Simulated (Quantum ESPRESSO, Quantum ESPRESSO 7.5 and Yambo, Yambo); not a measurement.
## CuCl (Nantokite): one start, several treatments of the self-energy

Aim: compare treatments of exchange, screening and correlation for the gap of CuCl (Nantokite).

Calculated with Quantum ESPRESSO 7.5 and Yambo 5.3.0; PBE and many-body steps on it, plane waves.

The database entry behind the starting cell differs from later determinations by our own check (0.1 to 0.3 % short, probably kX units), so it need not match the best structure at ambient conditions.

In doubt: a PseudoDojo file used here is known to give poor structures and forces, which bears on pressures, cells, forces and phonons.

## 1. Set-up

It takes space group F-43m (No. 216, cubic). The conventional cell has a = 5.406 Å, b = 5.406 Å, c = 5.406 Å, α = 90.00°, β = 90.00°, γ = 90.00°. Cu has 4 Cl at 2.34 Å nearest. Nearest to Cl lie 4 Cu at 2.34 Å. Farther neighbours and most contacts between anions are not listed.

The cell and positions come from the Crystallography Open Database and are kept as given unless a step says otherwise.

## 2. Empty states on the mesh, 4×4×4 mesh, 478 bands

This step: Quantum ESPRESSO 7.5; DFT, PBE, plane waves, norm-conserving pseudopotentials.

The sums over transitions need many empty states on a uniform mesh; this step solves for them.

Input file pw.in:

```
&control
  calculation = 'nscf'
  prefix = 'x'
  outdir = 'o'
  pseudo_dir = 'pseudo'
/
&system
  ibrav = 0
  nat = 2
  ntyp = 2
  ecutwfc = 84.0
  nbnd = 478
  force_symmorphic = .true.
/
&electrons
  conv_thr = 1e-9
  electron_maxstep = 80
  diago_full_acc = .true.
  diago_thr_init = 5e-6
/
ATOMIC_SPECIES
  Cu 63.546 Cu.upf
  Cl 35.45 Cl.upf
CELL_PARAMETERS angstrom
  -0.0000000000 2.7028500000 2.7028500000
  2.7028500000 -0.0000000000 2.7028500000
  2.7028500000 2.7028500000 -0.0000000000
ATOMIC_POSITIONS crystal
  Cu 0.0000000000 0.0000000000 0.0000000000
  Cl 0.2500000000 0.2500000000 0.2500000000
K_POINTS automatic
  4 4 4 0 0 0
```

On the command line:

```
OMP_NUM_THREADS=1 mpirun -n 4 pw.x -nk 4 -in pw.in > pw.out
```

What it wrote:

```text
Program PWSCF v.7.5 starts

     This program is part of the open-source Quantum ESPRESSO suite
     for quantum simulation of materials; please cite
         "P. Giannozzi et al., J. Phys.:Condens. Matter 21 395502 (2009);
         "P. Giannozzi et al., J. Phys.:Condens. Matter 29 465901 (2017);
         "P. Giannozzi et al., J. Chem. Phys. 152 154105 (2020);
     in publications or presentations arising from this work. More details at

     Atomic positions and unit cell read from directory:
     o/x.save/

     Message from routine setup:
[...]
75.4594  77.3422  78.2710  78.2710  78.3448  78.3448  79.1320  80.6857
     [... 48 further rows ...]
   291.5520 291.7445 292.0194 292.3365 292.3365 293.0187 293.0187 293.1558
   293.4461 293.4461 293.5932 295.2720 295.4037 295.4037

          k = 0.3536 0.0000 0.0000 (  3479 PWs)   bands (ev):

     [... further k-points ...]

     highest occupied, lowest unoccupied level (ev):     7.6222    8.1554

     XML data file, pseudopotentials, collected wavefunctions

=------------------------------------------------------------------------------=
   JOB DONE.
=------------------------------------------------------------------------------=
```

It took 75 s on 4 MPI ranks of Arm Neoverse V1, shared host; peak memory 0.87 GiB; 5 min of CPU time.

Numbers from this step:

```yaml
gap: 0.5333 eV
k_of_the_valence_top: 0, 0, 0
k_of_the_conduction_bottom: 0, 0, 0
least_direct_gap: 0.5333 eV
k_points_computed: 8
lowest_point_of_the_top_converged_band_above_the_valence_top: 286.5733 eV
```

On this mesh the gap is 0.533 eV.

The density comes from a self-consistent run that is not shown.

## 3. Conversion and set-up

This step: Yambo 5.3.0; conversion and set-up on PBE, plane waves, norm-conserving pseudopotentials.

The states are converted to the many-body program's format and the q mesh is built.

On the command line:

```
(cd o/x.save; p2y > p2y.log; mv SAVE ../..); yambo > setup.log
```

What it wrote:

```text
 Yambo, version 5.3.0

 [02] CORE Variables Setup
 =========================

  [02.01] Unit cells
  ==================

  Cell kind             :  FCC
  Atoms in the cell     :  Cu  Cl
  number of Cu atoms    :  1
  number of Cl atoms    :  1

  List of atomic masses
  Mass of Cu    :  63.54600
  Mass of Cl    :  35.45000

  List of atomic coordinates    : [cc]
  Cu1       :  0.000000  0.000000  0.000000  order 1
  Cl1       :  2.553823  2.553823  2.553823  order 2

  Alat factors          :  5.107646  5.107646  5.107646 [a.u.]
  Direct lattice volume :  266.4971 [a.u.]
[...]
==========================================

 IBZ Q-points                                      :   8
 BZ  Q-points                                      :   64

 K/Q-points units:
 rlu = crystal or reduced units; cc = cartesian coordinates; iku = interal k-units

 Q [1]          [rlu]:  0.000000  0.000000  0.000000
 Q [2]          [rlu]: -0.90400E-17 -0.90400E-17  0.25000
 Q [3]          [rlu]:  0.18080E-16  0.18080E-16 -0.50000
[...]
Q [7]          [rlu]:  0.95323E-17 -0.50000     -0.50000
 Q [8]          [rlu]:  0.250000 -0.500000 -0.250000

  [03.01] X indexes
  =================

   [03.01.01] Sigma indexes
   ========================

 [06] Game Over & Game summary
```

## 4. G0W0, Godby-Needs plasmon pole

Now the one-shot GW correction: screening in the RPA, then the self-energy of the levels asked for.

This step: G0W0 on PBE, plane waves, norm-conserving pseudopotentials.

Input file gw2.in:

```
HF_and_locXC
gw0
dyson
ppa
em1d
rim_cut
RandQpts= 1000000
RandGvec= 1 RL
EXXRLvcs= 84 Ry
VXCRLvcs= 336 Ry
Chimod= "HARTREE"
% BndsRnXp
 1 | 203 |
%
NGsBlkXp= 17 Ry
% LongDrXp
 1 | 1 | 1 |
%
% GbndRnge
 1 | 203 |
%
DysSolver= "n"
ExtendOut
PPAPntXp= 27.21138 eV
% QPkrange
 1 | 1 | 12 | 15 |
%
```

On the command line:

```
OMP_NUM_THREADS=1 mpirun -n 4 yambo -F gw2.in -J gw2 -C gw2 > gw2.log
```

What it wrote:

```text
 Yambo, version 5.3.0

 [02] CORE Variables Setup
 =========================

  [... cell, symmetries and grids as in the set-up ...]

  [02.05] Energies & Occupations
  ==============================

  [X] === General ===
  [X] Electronic Temperature                        :  0.000000  0.000000 [eV K]
  [X] Bosonic    Temperature                        :  0.000000  0.000000 [eV K]
  [X] Finite Temperature mode                       : no
  [X] El. density                                   :  0.65838E+24 [cm-3]
  [X] Fermi Level                                   :  7.622151 [eV]

  [X] === Gaps and Widths ===
  [X] Conduction Band Min                           :  0.533284 [eV]
  [X] Valence Band Max                              :  0.000000 [eV]
  [X] Filled Bands                                  :  13
  [X] Empty Bands                                   :    14   478
  [X] Direct Gap                                    :  0.533284 [eV]
  [X] Direct Gap localized at k                     :  1
  [X] Indirect Gap                                  :  0.533284 [eV]
  [X] Indirect Gap between kpts                     :  1  1
  [X] Last valence band width                       :  1.105528 [eV]
  [X] 1st conduction band width                     :  4.500600 [eV]

 [03] Transferred momenta grid and indexing
 ==========================================

 IBZ Q-points                                      :   8
 BZ  Q-points                                      :   64

 K/Q-points units:
 rlu = crystal or reduced units; cc = cartesian coordinates; iku = interal k-units

 Q [1]          [rlu]:  0.000000  0.000000  0.000000
 Q [2]          [rlu]: -0.90400E-17 -0.90400E-17  0.25000
 Q [3]          [rlu]:  0.18080E-16  0.18080E-16 -0.50000
 Q [4]          [rlu]: -0.47661E-17  0.25000      0.25000
 Q [5]          [rlu]: -0.90400E-17  0.25000      0.50000
 Q [6]          [rlu]:  0.18080E-16  0.25000     -0.25000
 Q [7]          [rlu]:  0.95323E-17 -0.50000     -0.50000
 Q [8]          [rlu]:  0.250000 -0.500000 -0.250000

 [04] Coloumb potential Random Integration (RIM)
 ===============================================

  [04.01] RIM initialization
  ==========================

  * Diagonal components only detected *

  8 x (sBL volume)        :  0.116348 [a.u.]
  sBZ random points       :  1000000
  Points outside the sBZ  :   7996195
  RL volume               :  0.930780 [a.u.]
  Integrated volume       :  0.931223 [a.u.]

  [04.02] RIM integrals
  =====================

  Gamma point sphere radius             :  0.088553 [a.u.]
  Points outside the sphere             :   799659
  [Int_sBZ(q=0) 1/q^2]*(Vol_sBZ)^(-1/3) =:  7.764404
                                 should be <:  7.795600

  Summary of Coulomb integrals for non-metallic bands |Q|[au] RIM/Bare

  Q [1] 0.100000E-4 0.995998 * Q [2] 0.266336 1.064860
  Q [4] 0.307538 1.063731 * Q [6] 0.434925 1.026772
  Q [5] 0.509994 1.019350 * Q [3] 0.532672 1.017217
  Q [7] 0.615076 1.013507 * Q [8] 0.687676 1.010541

 [WARNING] [Xp] User bands 1-203 break level degeneracy

 [05] Dipoles
 ============

  [05.01] Setup: observables and procedures
  =========================================

 [06] Dynamic Dielectric Matrix (PPA)
 ====================================

 [WR./gw2//ndb.pp]---------------------------------------------------------------
  Brillouin Zone Q/K grids (IBZ/BZ)                :    8   64    8   64
  RL vectors                                       :   4279 [WF]
  Coulomb cutoff potential                         : none
  Electronic Temperature                           :  0.000000 [K]
  Bosonic    Temperature                           :  0.000000 [K]
  PPA    diel. fun.  energies                      : Perdew, Burke & Ernzerhof(X)+Perdew, Burke & Ernzerhof(C)
  wavefunctions                                    : Perdew, Burke & Ernzerhof(X)+Perdew, Burke & Ernzerhof(C)
  Global Gauge                                     : length
  X matrix size                                    :   339
  X band range                                     :    1  203
  X e/h energy range                               : -1.000000 -1.000000 [eV]
  X Time ordering                                  : R
  X Hxc Kernel                                     : HARTREE
  X Drude frequency                                :  0.000000  0.000000
  X poles                                          :  100.0000 [o/o]
  RL vectors in the sum                            :   4279
  [r,Vnl] included                                 : yes
  Field direction                                  :  0.577350E-5  0.577350E-5  0.577350E-5
  BZ energy Double Grid                            : no
  BZ energy DbGd points                            : 0
  BZ Q point size factor                           : -1.000000
  X Optical Averaged directions                    : none

 [07] Local Exchange-Correlation + Non-Local Fock
 ================================================

 [VXC] Plane waves :  27725
 [EXS] Plane waves :   3527

 QP @ state[ 1 ] K range:  1  1
 QP @ state[ 1 ] b range:  12  15

 [xc] Functional : Perdew, Burke & Ernzerhof(X)+Perdew, Burke & Ernzerhof(C)
 [xc] LIBXC used to calculate xc functional
  PP Number of Atomic Species                      :  2
  NLCC RL compoments                               :  27725
  PP Number of Atomic Species                      :  2
  NLCC RL compoments                               :  27725

 [xc] E_xc :  -20.64911 [Ha]
      E_xc :  -41.29822 [Ry]

  Local XC kind (lXC) : Perdew, Burke & Ernzerhof(X)+Perdew, Burke & Ernzerhof(C)
  Non-Local XC kind (nlXC) : Hartree-Fock

  Corrections @ K [1] :  [eV]
 <12|nlXC|12> = -35.76023  0.14772E-16 <12|lXC|12> = -28.89121 -0.37763E-15
 <13|nlXC|13> = -35.76032 -0.53899E-17 <13|lXC|13> = -28.89121 -0.15341E-15
 <14|nlXC|14> = -5.950915  0.28033E-17 <14|lXC|14> = -10.29704  0.47204E-16
 <15|nlXC|15> = -6.008371 -0.11586E-17 <15|lXC|15> = -11.24837 -0.23602E-16

 [08] Dyson equation: Newton solver
 ==================================

  [08.01] G0W0 (W PPA)
  ====================

  [  GW  ] Bands range     :    1  203
  [GW/PPA] G damping       :  0.100000 [eV]

  QP @ state[ 1 ] K range:  1  1
  QP @ state[ 1 ] b range:  12  15

   Sc/G bands                                       :    1  203
   Sc/G damping                                     :  0.100000 ev
   Sc bands terminator                              : no
   Sx RL components                                 :   3527

   QP @ state[ 1 ] K range                          :  1  1
   QP @ state[ 1 ] b range                          :  12  15
   GF energies kind                                 : Perdew, Burke & Ernzerhof(X)+Perdew, Burke & Ernzerhof(C)
   GF WF`s kind                                     : Perdew, Burke & Ernzerhof(X)+Perdew, Burke & Ernzerhof(C)
   Xs energies kind                                 : Perdew, Burke & Ernzerhof(X)+Perdew, Burke & Ernzerhof(C)
   Xs WF`s kind                                     : Perdew, Burke & Ernzerhof(X)+Perdew, Burke & Ernzerhof(C)

 [11] Game Over & Game summary
```

Numbers from this step:

* G0W0 gap on the points computed: 1.128 eV
* starting gap on the mesh: 0.5333 eV
* k of the valence top: 0, 0, 0
* k of the conduction bottom: 0, 0, 0
* least direct G0W0 gap on the computed points: 1.128 eV
* Z at the valence top: 0.7441
* Z at the conduction bottom: 0.8155

The gap on the mesh goes from 0.53 eV to 1.13 eV, a correction of +0.59 eV.

## 5. One-shot COHSEX

This step: one-shot COHSEX on PBE, plane waves, norm-conserving pseudopotentials.

Input file gw4.in:

```
HF_and_locXC
gw0
dyson
cohsex
em1s
rim_cut
RandQpts= 1000000
RandGvec= 1 RL
EXXRLvcs= 84 Ry
VXCRLvcs= 336 Ry
Chimod= "HARTREE"
% BndsRnXs
 1 | 203 |
%
NGsBlkXs= 17 Ry
% LongDrXs
 1 | 1 | 1 |
%
% GbndRnge
 1 | 203 |
%
DysSolver= "n"
ExtendOut
% QPkrange
 1 | 1 | 12 | 15 |
%
```

On the command line:

```
OMP_NUM_THREADS=1 mpirun -n 4 yambo -F gw4.in -J gw4 -C gw4 > gw4.log
```

What it wrote:

```text
 Yambo, version 5.3.0

 [02] CORE Variables Setup
 =========================

  [... cell, symmetries and grids as in the set-up ...]

  [02.05] Energies & Occupations
  ==============================

  [X] === General ===
  [X] Electronic Temperature                        :  0.000000  0.000000 [eV K]
  [X] Bosonic    Temperature                        :  0.000000  0.000000 [eV K]
  [X] Finite Temperature mode                       : no
  [X] El. density                                   :  0.65838E+24 [cm-3]
  [X] Fermi Level                                   :  7.622151 [eV]

  [X] === Gaps and Widths ===
  [X] Conduction Band Min                           :  0.533284 [eV]
  [X] Valence Band Max                              :  0.000000 [eV]
  [X] Filled Bands                                  :  13
  [X] Empty Bands                                   :    14   478
  [X] Direct Gap                                    :  0.533284 [eV]
  [X] Direct Gap localized at k                     :  1
  [X] Indirect Gap                                  :  0.533284 [eV]
  [X] Indirect Gap between kpts                     :  1  1
  [X] Last valence band width                       :  1.105528 [eV]
  [X] 1st conduction band width                     :  4.500600 [eV]

 [03] Transferred momenta grid and indexing
 ==========================================

 IBZ Q-points                                      :   8
 BZ  Q-points                                      :   64

 K/Q-points units:
 rlu = crystal or reduced units; cc = cartesian coordinates; iku = interal k-units

 Q [1]          [rlu]:  0.000000  0.000000  0.000000
 Q [2]          [rlu]: -0.90400E-17 -0.90400E-17  0.25000
 Q [3]          [rlu]:  0.18080E-16  0.18080E-16 -0.50000
[...]
BZ Q point size factor                           : -1.000000
  X Optical Averaged directions                    : none

 [07] Local Exchange-Correlation + Non-Local Fock
 ================================================

 [VXC] Plane waves :  27725
 [EXS] Plane waves :   3527

 QP @ state[ 1 ] K range:  1  1
 QP @ state[ 1 ] b range:  12  15

 [xc] Functional : Perdew, Burke & Ernzerhof(X)+Perdew, Burke & Ernzerhof(C)
 [xc] LIBXC used to calculate xc functional
  PP Number of Atomic Species                      :  2
  NLCC RL compoments                               :  27725
  PP Number of Atomic Species                      :  2
  NLCC RL compoments                               :  27725

 [xc] E_xc :  -20.64911 [Ha]
      E_xc :  -41.29822 [Ry]

  Local XC kind (lXC) : Perdew, Burke & Ernzerhof(X)+Perdew, Burke & Ernzerhof(C)
  Non-Local XC kind (nlXC) : Hartree-Fock

  Corrections @ K [1] :  [eV]
 <12|nlXC|12> = -35.76023  0.14772E-16 <12|lXC|12> = -28.89121 -0.37763E-15
 <13|nlXC|13> = -35.76032 -0.53899E-17 <13|lXC|13> = -28.89121 -0.15341E-15
 <14|nlXC|14> = -5.950915  0.28033E-17 <14|lXC|14> = -10.29704  0.47204E-16
 <15|nlXC|15> = -6.008371 -0.11586E-17 <15|lXC|15> = -11.24837 -0.23602E-16

 [08] Dyson equation: Newton solver
 ==================================

 [Newton] Sc step       :  0.100000 [eV]
 [Newton] Sc steps      :  1

  [08.01] G0W0 (COHSEX)
  =====================

  [  GW  ] Bands range     :   1  15

  QP @ state[ 1 ] K range:  1  1
  QP @ state[ 1 ] b range:  12  15

   Sc Empty Bands                                   : no
   Sc bands terminator                              : no
   Sx RL components                                 :   3527

   QP @ state[ 1 ] K range                          :  1  1
   QP @ state[ 1 ] b range                          :  12  15
   GF WF`s kind                                     : Perdew, Burke & Ernzerhof(X)+Perdew, Burke & Ernzerhof(C)
   Xs energies kind                                 : Perdew, Burke & Ernzerhof(X)+Perdew, Burke & Ernzerhof(C)
   Xs WF`s kind                                     : Perdew, Burke & Ernzerhof(X)+Perdew, Burke & Ernzerhof(C)

 [11] Game Over & Game summary
```

Numbers from this step:

```yaml
quasiparticle_gap_on_the_points_computed: 2.121 eV
starting_gap_on_the_mesh: 0.5333 eV
k_of_the_valence_top: 0, 0, 0
k_of_the_conduction_bottom: 0, 0, 0
least_direct_quasiparticle_gap_on_the_computed_points: 2.121 eV
z_at_the_valence_top: 1
z_at_the_conduction_bottom: 1
```

Against G0W0 in Yambo (4×4×4 mesh, 203 bands, screening to 231.3 eV, Godby-Needs plasmon pole), the gap moves by +0.994 eV.

## 6. One-shot Hartree-Fock

This step: one-shot Hartree-Fock on PBE, plane waves, norm-conserving pseudopotentials.

Input file gw5.in:

```
HF_and_locXC
rim_cut
RandQpts= 1000000
RandGvec= 1 RL
EXXRLvcs= 84 Ry
VXCRLvcs= 336 Ry
% QPkrange
 1 | 1 | 12 | 15 |
%
```

On the command line:

```
OMP_NUM_THREADS=1 mpirun -n 4 yambo -F gw5.in -J gw5 -C gw5 > gw5.log
```

What it wrote:

```text
 Yambo, version 5.3.0

 [02] CORE Variables Setup
 =========================

  [... cell, symmetries and grids as in the set-up ...]

  [02.05] Energies & Occupations
  ==============================

  [X] === General ===
  [X] Electronic Temperature                        :  0.000000  0.000000 [eV K]
  [X] Bosonic    Temperature                        :  0.000000  0.000000 [eV K]
  [X] Finite Temperature mode                       : no
  [X] El. density                                   :  0.65838E+24 [cm-3]
[...]
PP Number of Atomic Species                      :  2
  NLCC RL compoments                               :  27725

 [xc] E_xc :  -20.64911 [Ha]
      E_xc :  -41.29822 [Ry]

  Local XC kind (lXC) : Perdew, Burke & Ernzerhof(X)+Perdew, Burke & Ernzerhof(C)
  Non-Local XC kind (nlXC) : Hartree-Fock

  Corrections @ K [1] :  [eV]
 <12|nlXC|12> = -35.76023  0.14772E-16 <12|lXC|12> = -28.89121 -0.37763E-15
 <13|nlXC|13> = -35.76032 -0.53899E-17 <13|lXC|13> = -28.89121 -0.15341E-15
 <14|nlXC|14> = -5.950915  0.28033E-17 <14|lXC|14> = -10.29704  0.47204E-16
 <15|nlXC|15> = -6.008371 -0.11586E-17 <15|lXC|15> = -11.24837 -0.23602E-16

 [08] Game Over & Game summary
```

Numbers from this step:

```
quasiparticle gap on the mesh                         : 11.75 eV
starting gap on the mesh                              : 0.5333 eV
k of the valence top                                  : 0, 0, 0
k of the conduction bottom                            : 0, 0, 0
least direct quasiparticle gap on the computed points : 11.75 eV
```

Against G0W0 in Yambo (4×4×4 mesh, 203 bands, screening to 231.3 eV, Godby-Needs plasmon pole), the gap moves by +10.621 eV.

## 7. The runs together

```tsv
run	mesh	bands	screening cutoff (eV)	DFT gap (eV)	gap on the mesh (eV)	direct (eV)
G0W0, Godby-Needs plasmon pole	4×4×4	203	231.3	0.533	1.128	1.128
one-shot COHSEX	4×4×4	203	231.3	0.533	2.121	2.121
one-shot Hartree-Fock	4×4×4	-	-	0.533	11.748	11.748
```

## 8. Outcome

```
G0W0, Godby-Needs plasmon pole : 1.128 eV
one-shot COHSEX                : 2.121 eV
one-shot Hartree-Fock          : 11.748 eV
known limits                   : not at the basis limit; d shell near the gap, gap tends to lie low; coarse k mesh
```

One-shot COHSEX: +0.994 eV against G0W0, Godby-Needs plasmon pole. One-shot Hartree-Fock: +10.621 eV against G0W0, Godby-Needs plasmon pole. Bare exchange alone opens the gap to 11.75 eV; against G0W0, correlation takes back 10.62 eV. Static COHSEX lies above G0W0: it lacks the factor Z and overstates the Coulomb hole of the filled states. Bands and cutoff are finite, so the gap is not at the basis limit. The miss can reach some tenths of an eV and take either sign; the mesh is an error of its own. The 4×4×4 mesh is coarse for this cell, which bears on the long-range parts of exchange and screening. A d shell, filled or nearly so, lies near the gap. One-shot GW converges very slowly in bands there, not always from below, and on a semilocal start the gap tends to come out low; starts rich in exact exchange can overshoot instead.

[Paths, hosts, dates, memory and timing lines, banners, echoed tables and standing remarks are left out of the program output.]

[Logs are printed without paths, hosts, clocks, repeated set-up lines and the standing remarks that a program may print on its own settings, such as how far it seeks lower states.]

[Runs of the session that timed out or met a known fault of the program may be left out.]

[Hosts, paths, dates, database ids (printed as entryN), source tags and the programs' standing remarks are cut or masked in the printed files.]
